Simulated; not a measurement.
**λ, α²F and ρ(T) of ScGa3 (Pm-3m)**

Aim: how strongly do electrons couple to phonons in ScGa3 (Pm-3m), and what resistivity does that give?

Calculated with an electronic-structure code; DFT PBEsol, scalar-relativistic, plane waves, PAW.

**What experiment says.**

For ScGa3 (Ga-flux-grown single crystal, annealed), “Type-I superconductivity in ScGa3 and LuGa3 single crystals” (2012, arxiv:1205.6836) gives, by specific heat, linear fit of Cp/T vs T^2: Sommerfeld coefficient γ (normal-state electronic specific heat coefficient (H = 240 Oe), per …) 7.03 ± 0.08 mJ/(mol K²).

### Step 1. Set-up

It takes space group Pm-3m (No. 221, cubic). The conventional cell has a = 4.095 Å, b = 4.095 Å, c = 4.095 Å, α = 90.00°, β = 90.00°, γ = 90.00°. Sc has 12 Ga at 2.90 Å nearest. Nearest to Ga lie 4 Sc at 2.90 Å and 8 Ga at 2.90 Å. Farther neighbours are not listed.

### Step 2. Relaxing cell and atoms

The structure is brought to rest under this functional.

File input.yaml:

```yaml
crystal:
  lattice:
    - [4.095, 0.0, 0.0]
    - [0.0, 4.095, 0.0]
    - [0.0, 0.0, 4.095]
  atoms:
    - { symbol: Sc, position: [0.0, 0.0, 0.0] }
    - { symbol: Ga, position: [0.0, 0.5, 0.5] }
    - { symbol: Ga, position: [0.5, 0.0, 0.5] }
    - { symbol: Ga, position: [0.5, 0.5, 0.0] }
kpoints:
  mp_grid: { grid: [8, 8, 8] }
hamiltonian:
  xc: pbesol
scf:
  occupations: { method: gaussian, width: 0.1 }
output:
  forces: true
  stress: true
  eigenvalues: true
relax:
  adjacent_minimum: "off"
  f_tol: 0.005
  max_steps: 80
  cell: { stress_tol: 0.05 }
```

The run is started by

```
dft run input.yaml --threads 16 --pin off --max-ram 122880MiB --backend cuda --events-out ev --progress --plain --runs-dir out
```

Numbers of over 12 decimals in the logs are rounded to 6 here.

Log:

```text
Engine: dft, aarch64-unknown-linux-gnu
Pseudopotentials: kind: paw
Pseudopotential: Sc, paw, valence charge 11, recommended cutoff 420 eV (normal), Sc.paw
Pseudopotential: Ga, paw, valence charge 13, recommended cutoff 420 eV (normal), Ga.paw
Functional definition: PBEsol
  exchange = pbesol_x
  correlation = pbesol_c
[...]
Crystal: 4 atoms, lattice volume = 68.669 Å³
Basis set: ecut = 420 eV, 1357 PW (Γ), exchange–correlation on 60×60×60 points (8 copies of the dense FFT grid, shifted against one another)
Bands: 30, of which v1, the nominal top of the filled ones, is band 25 counted from 1 (24 counted from 0)
Symmetry: 48 space group operations
Space group: Pm-3m (ITA 221), of the structure as read, at distance tolerance 4.1e-5 Å
k-points: 35 of 512
Non-local potential: Sc, projectors of the file, l = 0: 3, l = 1: 2, l = 2: 3, l = 3: 1
Non-local potential: Ga, projectors of the file, l = 0: 2, l = 1: 2, l = 2: 3, l = 3: 1
PAW form: soft (Blöchl's): semilocal exchange-correlation on the pseudo side does not see the compensation charge
PAW frozen core: Sc, regenerated for the run's functional, and the local potential with it (the file was generated under x = pbe(κ = 0.804, μ = 0.219515), c = pbe(β = 0.066725))
PAW frozen core: Ga, regenerated for the run's functional, and the local potential with it (the file was generated under x = pbe(κ = 0.804, μ = 0.219515), c = pbe(β = 0.066725))
PAW one-centre angular grid: Sc, 590 points (default); XC on 64 Gauss nodes
PAW one-centre angular grid: Ga, 590 points (default); XC on 64 Gauss nodes
Initial density: superposition of atomic densities (neutral atoms: chi_scale 0, normalization atom), corrected by the library's trained network
Initial wavefunctions: pseudopotential atomic-orbital guess
[...]
Functional: x = pbesol(κ = 0.804, μ = 0.123457), c = pbesol(β = 0.046)
SCF iter   1: F=—  HF=-13343.184802 eV  |F-HF|=—  |Δ(HF+E_count)|=         —  Δρ=3.81e-3  dr2=1.13e-2  ethr=1.77e-3  ⟨swp⟩=5.0  Hψ=4070  notcnv=0
preconditioner: auto → Resta (q_TF=auto, 2.588 Å⁻¹)  ε∞=4.8  [insulator: Δε(μ)=0.129 eV  Ē_g=15.845 eV  σ=0.100 eV  W_gap=0.62  n_scr=18 (ndim 8)  ℏωp=31.0 eV  f_vac=0.000  D(μ)=1.03/eV (n_scr^D=6)  ε∞_Penn≈4.8]
SCF iter   2: F=—  HF=-13343.181794 eV  |F-HF|=—  |Δ(HF+E_count)|=   3.01e-3  Δρ=1.67e-3  dr2=3.44e-3  ethr=2.25e-5  ⟨swp⟩=2.3  Hψ=2036  notcnv=0
[...]
SCF iter   6: F=-13343.180740 eV  HF=-13343.180740 eV  |F-HF|=4.63e-9  |Δ(HF+E_count)|=   4.73e-7  Δρ=1.28e-5  dr2=7.69e-8  ethr=2.00e-10  ⟨swp⟩=2.9  Hψ=4194  notcnv=0
SCF 1 converged in 6 iterations: F = -13343.180740 eV  dr2 = 7.69e-8
  greatest PAW one-centre occupation: 0.998 electrons in one spin orbital (limit 2), on the Sc atom at site 0 (counted from 0), in its partial waves of l = 0
relax step   1: F+E_penalty+E_count = -13343.18073963 eV  Δ(F+E_penalty+E_count) = +0.000e0 eV  max|allowed force component| = 4.110e-24 eV/Å  Δτ_max = 0.0000 Å  P = -2.435 GPa  Ω = 68.669 Å³  (6 SCF iters, dr2 threshold 1.00e-7 eV, accepted)
[...]
Crystal: 4 atoms, lattice volume = 65.450 Å³
Basis set: ecut = 420 eV, 1309 PW (Γ), exchange–correlation on 60×60×60 points (8 copies of the dense FFT grid, shifted against one another)
[...]
iter 1 solved again at ethr=8.32e-5 eV; its pass at ethr=3.10e-3 eV (dr2=4.16e-2 eV) is discarded
SCF iter   1: F=—  HF=-13343.202798 eV  |F-HF|=—  |Δ(HF+E_count)|=         —  Δρ=4.97e-3  dr2=4.17e-2  ethr=8.32e-5  ⟨swp⟩=1.0  Hψ=4986  notcnv=0
preconditioner: auto → Kerker (q_TF=auto, 2.609 Å⁻¹)  [metal: Δε(μ)=0.046 eV  Ē_g=15.927 eV  σ=0.100 eV  W_gap=0.25  n_scr=18 (ndim 8)  ℏωp=31.8 eV  f_vac=0.000  D(μ)=1.71/eV (n_scr^D=6)]
SCF iter   2: F=—  HF=-13343.195502 eV  |F-HF|=—  |Δ(HF+E_count)|=   7.30e-3  Δρ=1.86e-3  dr2=5.62e-3  ethr=8.32e-5  ⟨swp⟩=2.0  Hψ=1318  notcnv=0
[...]
SCF iter   7: F=-13343.193576 eV  HF=-13343.193576 eV  |F-HF|=2.62e-8  |Δ(HF+E_count)|=   1.35e-7  Δρ=1.24e-5  dr2=8.67e-8  ethr=8.00e-10  ⟨swp⟩=5.0  Hψ=5461  notcnv=0
SCF 2 converged in 7 iterations: F = -13343.193576 eV  dr2 = 8.67e-8
relax step   2: F+E_penalty+E_count = -13343.19357629 eV  Δ(F+E_penalty+E_count) = -1.284e-2 eV  max|allowed force component| = 3.447e-25 eV/Å  Δτ_max = 0.0000 Å  P = +1.386 GPa  Ω = 65.450 Å³  energy of the carried Pulay correction = +8.815e-4 eV  (7 SCF iters, dr2 threshold 4.00e-7 eV, accepted)
[...]
Crystal: 4 atoms, lattice volume = 66.582 Å³
[...]
iter 1 solved again at ethr=1.12e-5 eV; its pass at ethr=3.10e-3 eV (dr2=5.60e-3 eV) is discarded
[...]
SCF iter   6: F=-13343.197896 eV  HF=-13343.197896 eV  |F-HF|=6.31e-8  |Δ(HF+E_count)|=   3.65e-7  Δρ=1.18e-5  dr2=1.16e-7  ethr=8.00e-10  ⟨swp⟩=5.0  Hψ=5439  notcnv=0
SCF 3 converged in 6 iterations: F = -13343.197896 eV  dr2 = 1.16e-7
relax step   3: F+E_penalty+E_count = -13343.19789605 eV  Δ(F+E_penalty+E_count) = -4.320e-3 eV  max|allowed force component| = 3.834e-25 eV/Å  Δτ_max = 0.0000 Å  P = -0.055 GPa  Ω = 66.582 Å³  energy of the carried Pulay correction = +5.668e-4 eV  (6 SCF iters, dr2 threshold 4.00e-7 eV, accepted)
[...]
relax step   4: F+E_penalty+E_count = -13343.19791577 eV  Δ(F+E_penalty+E_count) = -1.972e-5 eV  max|allowed force component| = 3.972e-27 eV/Å  Δτ_max = 0.0000 Å  P = -0.001 GPa  Ω = 66.538 Å³  energy of the carried Pulay correction = +5.788e-4 eV  (5 SCF iters, dr2 threshold 7.45e-9 eV, accepted)
[...]
iter 1 solved again at ethr=3.17e-9 eV; its pass at ethr=3.10e-3 eV (dr2=1.58e-6 eV) is discarded
SCF iter   1: F=—  HF=-13343.197338 eV  |F-HF|=—  |Δ(HF+E_count)|=         —  Δρ=3.82e-5  dr2=2.73e-7  ethr=3.17e-9  ⟨swp⟩=3.0  Hψ=6798  notcnv=0
[...]
SCF iter   2: F=—  HF=-13343.197340 eV  |F-HF|=—  |Δ(HF+E_count)|=   2.84e-6  Δρ=3.77e-5  dr2=4.26e-7  ethr=5.47e-10  ⟨swp⟩=2.0  Hψ=1637  notcnv=0
SCF iter   3: F=—  HF=-13343.197340 eV  |F-HF|=—  |Δ(HF+E_count)|=   1.31e-8  Δρ=1.19e-5  dr2=4.45e-8  ethr=5.47e-10  ⟨swp⟩=2.0  Hψ=1738  notcnv=0
SCF iter   4: F=—  HF=-13343.197340 eV  |F-HF|=—  |Δ(HF+E_count)|=   4.84e-8  Δρ=2.08e-6  dr2=3.19e-9  ethr=8.91e-11  ⟨swp⟩=2.0  Hψ=1783  notcnv=0
SCF iter   5: F=—  HF=-13343.197340 eV  |F-HF|=—  |Δ(HF+E_count)|=   2.82e-9  Δρ=9.44e-7  dr2=4.92e-10  ethr=6.38e-12  ⟨swp⟩=2.0  Hψ=1790  notcnv=0
SCF iter   6: F=-13343.197340 eV  HF=-13343.197340 eV  |F-HF|=5.46e-12  |Δ(HF+E_count)|=  5.00e-10  Δρ=1.85e-7  dr2=2.10e-11  ethr=1.00e-12  ⟨swp⟩=2.4  Hψ=3943  notcnv=0
SCF 5 converged in 6 iterations: F = -13343.197340 eV  dr2 = 2.10e-11
relax step   5: F+E_penalty+E_count = -13343.19734037 eV  Δ(F+E_penalty+E_count) = +5.754e-4 eV  max|allowed force component| = 1.825e-28 eV/Å  Δτ_max = 0.0000 Å  P = -0.001 GPa  Ω = 66.538 Å³  stress off target by 7.74e-4 GPa  SCF on the basis re-selected at this cell (its energy is not comparable with the rows above)  (6 SCF iters)
basis re-selected at this cell: Δ(F+E_penalty+E_count) = +5.754e-4 eV, ΔP = +0.001 GPa vs the last step (what re-selecting the basis moved, of the pressure what is left beyond the Pulay correction that the steps carried, after the strain that the cell walked since its last selection, with what the two solves' SCF thresholds leave and, on support functions, any second-order correction that the steps lacked; it is no m [...]
SCF converged after 6 iterations
Free energy (F): -13343.197340 eV
Harris-Foulkes:  -13343.197340 eV  (|F-HF|=5.46e-12)
Internal energy: -13343.190850 eV  (E = F + TS)
E sigma→0 (E₀):  -13343.194095 eV
Entropy (-TS):   -0.006490 eV (-1.623 meV/atom)
Fermi energy:    12.246381 eV
--- Per-component energies (eV) ---
  E_band       = -151.637758
  E_kinetic    = 613.730044
  E_local      = -5775.169652  (includes V_loc(G=0)·N_el)
  E_nonlocal   = 1355.859960
  E_hartree    = 2650.556678
  E_xc         = -313.700937
  E_vxc        = -308.918280  (∫ρ·V_xc dr)
  E_paw        = -6773.766774  (= ΣΔE_a)
  E_vpaw       = -1338.253184  (= ΣTr[D̂ρ^β])
  E_aug_tail   = -0.000323  (compensation charges beyond the density's cutoff)
  E_ewald      = -5103.417805
  E_core_change = 2.717959  (= ΣΔE_core)
  E_smearing   = -0.006490  (= −TS)
  E_closure    = -0.000000  (closes the sum)
  Σ components = -13343.197340   (vs F -13343.197340, Δ=0.00e0)
--- Forces (eV/Å), atoms counted from 1 ---
  atom   1  Sc    -0.00000000    -0.00000000     0.00000000
  atom   2  Ga    -0.00000000    -0.00000000    -0.00000000
  atom   3  Ga    -0.00000000    -0.00000000     0.00000000
  atom   4  Ga     0.00000000     0.00000000     0.00000000
  max |Σ_I F_I| component: 8.41e-29 eV/Å
--- Stress (GPa, compression-positive) ---
       -0.000774      -0.000000      -0.000000
       -0.000000      -0.000774       0.000000
       -0.000000       0.000000      -0.000774
  P = ⅓ Tr σ = -0.0008 GPa (-0.008 kbar)
--- Band table (eV; the first three rows and the last of 35) ---
  k-point 0: bands = [... 21 lower, 9.0295, 10.1834, 10.1834, 10.1834, 13.9792, 13.9792, 13.9792, 15.2892, ... 1 higher]
  k-point 1: bands = [... 21 lower, 9.1514, 10.2313, 10.2313, 11.0808, 13.8545, 13.8545, 13.9945, 14.9023, ... 1 higher]
  k-point 2: bands = [... 21 lower, 9.5195, 10.3408, 10.3408, 12.1464, 13.4623, 13.6747, 13.6747, 14.0324, ... 1 higher]
  k-point 34: bands = [... 21 lower, 6.4966, 7.5223, 9.0681, 9.0681, 9.0681, 14.6344, 14.8085, 14.8085, ... 1 higher]
--- Relaxed structure (4 steps of the walk, 4 accepted, 1 SCFs on fresh bases) ---
  F+E_penalty+E_count = -13343.19734037 eV   max|allowed force component| = 1.825e-28 eV/Å   (the final SCF, on the basis selected at the relaxed cell)
  cell:  # Å, volume = 66.5385 Å³
    - [4.052201, 0, 0]
    - [0, 4.052201, 0.0]
    - [0, 0.0, 4.052201]
  atoms:
    - { symbol: Sc, position: [0, 0, 0] }
    - { symbol: Ga, position: [0, 0.5, 0.5] }
    - { symbol: Ga, position: [0.5, 0, 0.5] }
    - { symbol: Ga, position: [0.5, 0.5, 0] }
```

Wall time 2.9 s (1 × NVIDIA GB200 with 16 threads of Arm Neoverse V2, shared host); peak memory 1 GiB; 6.6 s of CPU time.

Relaxation path:

```
step  energy less that of the first step (eV)  largest force component (eV/Å)  pressure (GPa)  volume (Å³)
   1                                   0.0000                          0.0000           -2.44        68.67
   2                                  -0.0128                          0.0000            1.39        65.45
   3                                  -0.0172                          0.0000           -0.05        66.58
   4                                  -0.0172                          0.0000            0.00        66.54
  5*                                  -0.0166                          0.0000            0.00        66.54
```

Relaxation steps marked * repeat the geometry before them on a plane-wave basis chosen anew for their cell, so energy and pressure can jump there.

Forces are held to the 48 operations that the run works with; a distortion that breaks them can't arise in this run.

```
conventional cell, symmetrised  before  after  change
                         a (Å)   4.095  4.052  -1.0 %
                         b (Å)   4.095  4.052  -1.0 %
                         c (Å)   4.095  4.052  -1.0 %
              volume (Å³/atom)   17.17  16.63  -3.1 %
```

The relaxed structure:

```xyz
4
Lattice="4.0522 0.0000 0.0000 0.0000 4.0522 0.0000 0.0000 0.0000 4.0522" Properties=species:S:1:pos:R:3 pbc="T T T"
Sc    0.0000    0.0000    0.0000
Ga    0.0000    2.0261    2.0261
Ga    2.0261    0.0000    2.0261
Ga    2.0261    2.0261    0.0000
```

This step gave:

```yaml
pressure: -7.74e-4 GPa
volume_per_atom: 16.63 Å³/atom
metallic_on_mesh: yes
gap_on_the_k_mesh: 0 eV
```

The largest force is now zero by symmetry and the largest stress component 7.7e-4 GPa, small enough for phonons.

### Step 3. Resistivity: q 3×3×3, k 9×9×9, scattering 12×12×12

Phonons, couplings and the Boltzmann equation in one run.

File input.yaml:

```yaml
crystal:
  lattice:
    - [4.0522007287, 0.0, 0.0]
    - [0.0, 4.0522007287, 0.0]
    - [0.0, 0.0, 4.0522007287]
  atoms:
    - { symbol: Sc, position: [0.0, 0.0, 0.0] }
    - { symbol: Ga, position: [0.0, 0.5, 0.5] }
    - { symbol: Ga, position: [0.5, 0.0, 0.5] }
    - { symbol: Ga, position: [0.5, 0.5, 0.0] }
kpoints:
  mp_grid: { grid: [9, 9, 9] }
hamiltonian:
  xc: pbesol
scf:
  occupations: { method: methfessel_paxton, width: 0.2 }
output:
  eigenvalues: true
phonons:
  method: dfpt
  qmesh: [3, 3, 3]
  temperatures: { t_max: 1000, t_step: 50 }
  qpath:
    path:
      - [[0.0, 0.0, 0.0], [0.0, 0.5, 0.0], [0.5, 0.5, 0.0], [0.0, 0.0, 0.0], [0.5, 0.5, 0.5], [0.0, 0.5, 0.0]]
      - [[0.5, 0.5, 0.5], [0.5, 0.5, 0.0]]
    npoints: 6
  electrical_resistivity:
    mesh: [12, 12, 12]
    temperatures: [20.0, 50.0, 80.0, 100.0, 150.0, 200.0, 273.0, 300.0, 400.0, 500.0, 600.0, 800.0]
  superconductivity: { mesh: [12, 12, 12] }
```

Log:

```text
[...]
Crystal: 4 atoms, lattice volume = 66.538 Å³
Basis set: ecut = 420 eV, 1309 PW (Γ), exchange–correlation on 60×60×60 points (8 copies of the dense FFT grid, shifted against one another)
Bands: 30, of which v1, the nominal top of the filled ones, is band 25 counted from 1 (24 counted from 0)
Symmetry: 48 space group operations
k-points: 35 of 729
[...]
SCF iter   1: F=—  HF=-13343.193693 eV  |F-HF|=—  |Δ(HF+E_count)|=         —  Δρ=3.61e-3  dr2=1.17e-2  ethr=1.77e-3  ⟨swp⟩=5.0  Hψ=3716  notcnv=0
[...]
SCF iter   2: F=—  HF=-13343.191328 eV  |F-HF|=—  |Δ(HF+E_count)|=   2.36e-3  S|Δr|=    0.00e0  Δρ=1.92e-3  dr2=5.12e-3  ethr=2.35e-5  ⟨swp⟩=2.5  Hψ=2129  notcnv=0
[...]
SCF iter  10: F=-13343.189643 eV  HF=-13343.189643 eV  |F-HF|=1.82e-12  |Δ(HF+E_count)|=  1.82e-12  S|Δr|=    0.00e0  Δρ=6.48e-8  dr2=2.62e-12  ethr=1.00e-12  ⟨swp⟩=4.6  Hψ=3907  notcnv=0
SCF 1 converged in 10 iterations: F = -13343.189643 eV  dr2 = 2.62e-12
[...]
SCF iter   1: F=—  HF=-13343.189643 eV  |F-HF|=—  |Δ(HF+E_count)|=         —  Δρ=7.03e-8  dr2=4.70e-12  ethr=2.05e-9  ⟨swp⟩=3.0  Hψ=6967  notcnv=0
eigensolver tolerance schedule: the retry pair's looser diagonalisation over-reported the residual by 218318.11 of it (diagonalisation noise at 0.17 of the residual, at the tolerance the schedule requests for it); recorded, not acted on — ethr = c·dr2/N_el stays at c = 1.0e-1
[...]
SCF iter   2: F=-13343.189643 eV  HF=-13343.189643 eV  |F-HF|=0.00e0  |Δ(HF+E_count)|=   1.70e-9  S|Δr|=    0.00e0  Δρ=4.87e-8  dr2=1.32e-12  ethr=1.00e-12  ⟨swp⟩=4.8  Hψ=4110  notcnv=0
SCF 2 converged in 2 iterations: F = -13343.189643 eV  dr2 = 1.32e-12
phonons: the bands overlap, so this run is a metal and interpolates without the dipole-dipole term. If the crystal is really an insulator or semiconductor, its LO-TO splitting is missing
[...]
NSCF: frozen V_eff on 35 k-points, pencils in batches of 32, up to order 120
[...]
NSCF: frozen V_eff on 35 k-points
[...]
SCF 3 converged in 10 iterations: F = -13343.189643 eV  dr2 = 2.61e-12
[...]
SCF converged after 10 iterations
[...]
Hall coefficient in a weak field at 50 K (a third of the trace): -2.721e-10 m³/C (as a tensor it moves by 13.5 % between the two finest meshes); by each state's relaxation time: -2.713e-10 m³/C; by a constant relaxation time: -2.788e-10 m³/C
  mean free path at 80 K (of a tensor a third of its trace): 70.5 nm by what each carries, 60.4 by the Fermi surface alone
[...]
the resistivity times a path that all electrons share, by the Fermi surface of the deck's mesh alone (a third of the trace): 9.609e-16 Ω·m²
  not converged in the mesh (λ; λ_tr; the resistivity at 20 K by 21.85 %; the resistivity at 50 K by 31.46 %; the resistivity at 80 K by 32.20 %; the resistivity at 100 K by 32.45 %; the resistivity at 150 K by 32.56 %; the resistivity at 200 K by 32.22 %; the resistivity at 273 K by 31.23 %; the resistivity at 300 K by 30.76 %; the resistivity at 400 K by 28.69 %; the resistivity at 500 K by 26.38 %; the resistivity [...]
  vibrations of 27 cells: unjudged by the run; compare a larger repeat
  the changes of the potential over all sites missed a rigid shift's by 0.00 % (the site terms' by 0.01 %)
  at the force constants' own smearing the fine mesh and the k-points of their solves give squared frequencies that differ by 4.4 % of the larger at the most, at (0.3333, 0.3333, 0.3333)
--- Superconductivity: potentials and phonons of a 3×3×3 supercell ---
           mesh         λ    ħω_log (meV)  μ* declared at (meV)
       12×12×12    0.4466          16.931               20.168
          6×6×6    0.5170          16.990               20.062
          3×3×3    0.5139          17.707               20.273
  λ by the species' shares of the modes' patterns: Sc 0.1226, Ga 0.3240
  with the Fermi level up to 32.6 meV (the hardest mode) off, states and modes as they are: density of states 0.7817 to 0.7952 /eV of one spin and cell, λ 0.4441 to 0.4486
  transition temperature on the deck's mesh (K), isotropic and anisotropic, restricted to the Fermi surface (FSR) and over the full bandwidth (FBW), and the last with the density of states resolved in a narrower window:
        μ*   McMillan   Allen–Dynes      iso. FSR      iso. FBW    aniso. FSR    aniso. FBW  narrow window
      0.08      2.075         2.118         1.921         1.921         1.935         1.935          1.935
      0.10      1.463         1.490         1.311         1.310         1.324         1.323          1.324
      0.12      0.970         0.987         0.843         0.843         0.854         0.854          0.854
      0.13      0.768         0.781         0.658         0.658         0.669         0.669          0.669
      0.14      0.595         0.604         0.503         0.504         0.513         0.513          0.513
      0.16      0.329         0.334         0.274         0.274         0.281         0.282          0.281
      0.20      0.063         0.063    none_found    none_found    none_found    none_found     none_found
  none_found: no transition down to 0.1 K
  isotope coefficients −∂ln Tc/∂ln M under μ* = 0.13, the force constants as they are, of the isotropic transitions restricted to the Fermi surface and over the full bandwidth: Sc 0.019 and 0.019, Ga 0.264 and 0.264
  gaps at the Fermi level over the full bandwidth under μ* = 0.1, 0.331 K: 0.164 to 0.228 meV
[...]
not converged in the mesh (λ, the transition temperature): between neighbouring meshes, the two finest first, λ moves by 15.78 % and 0.61 % and the anisotropic transition temperature over the full bandwidth at μ* = 0.13 by 122.88 % and 7.20 %; converged means that the two finest part by at most 2.00 % and 5.00 %
  vibrations of 27 cells: unjudged by the run; compare a larger repeat
[...]
```

The job ended after 28 s (1 × NVIDIA GB200 with 16 threads; peak memory 5.9 GiB; 2.8 min of CPU time).

This step gave:

| Item | Value |
| --- | --- |
| zero-point energy | 0.1137 eV/cell |
| share of imaginary modes in the plain interpolation between solved wavevectors | 0 |
| highest frequency, solved or plainly interpolated | 257.9 cm⁻¹ |
| Debye temperature (second moment) | 302 K |
| resistivity at 300 K | 10.78 μΩ cm |
| coupling constant λ | 0.4466 |
| density of states at the Fermi level | 0.7888 states/eV a spin and cell |
| log mean phonon energy ħω_log | 16.93 meV |
| transport coupling constant λ_tr | 0.4486, 0.4486, 0.4486 (xx, yy, zz) |
| Drude plasma energy | 6.913, 6.913, 6.913 eV (xx, yy, zz) |
| resistivity times mean free path | 9.609, 9.609, 9.609 × 10⁻¹⁶ Ω m² (xx, yy, zz) |
| second-moment phonon energy ħω₂ | 20.17 meV |

Phonon-limited, linearised Boltzmann equation on a 12x12x12 mesh. Table of resistivity, along x by temperature:

```
temperature (K)  resistivity, along x (μΩ cm)
             20                        0.0208
             50                         0.507
             80                          1.59
            100                          2.45
            150                          4.63
            200                          6.74
            273                          9.70
            300                          10.8
            400                          14.7
            500                          18.6
            600                          22.5
            800                          30.2
```

By its own test the run is not converged in the mesh. λ = 0.447 and 10.8 μΩ cm at 300 K. The run's own test puts 31 % between its two finest meshes on the component of the resistivity at 300 K that moves most, so it is not converged. By the run's own test λ moves by 16 % between its two finest scattering meshes.

(Continued in part 2 of 3.)

[Logs are printed without paths, hosts, clocks, repeated set-up lines and the standing remarks that a program may print on its own settings, such as how far it seeks lower states.]

[Hosts, paths, dates, database ids (printed as entryN), source tags and the programs' standing remarks are cut or masked in the printed files.]
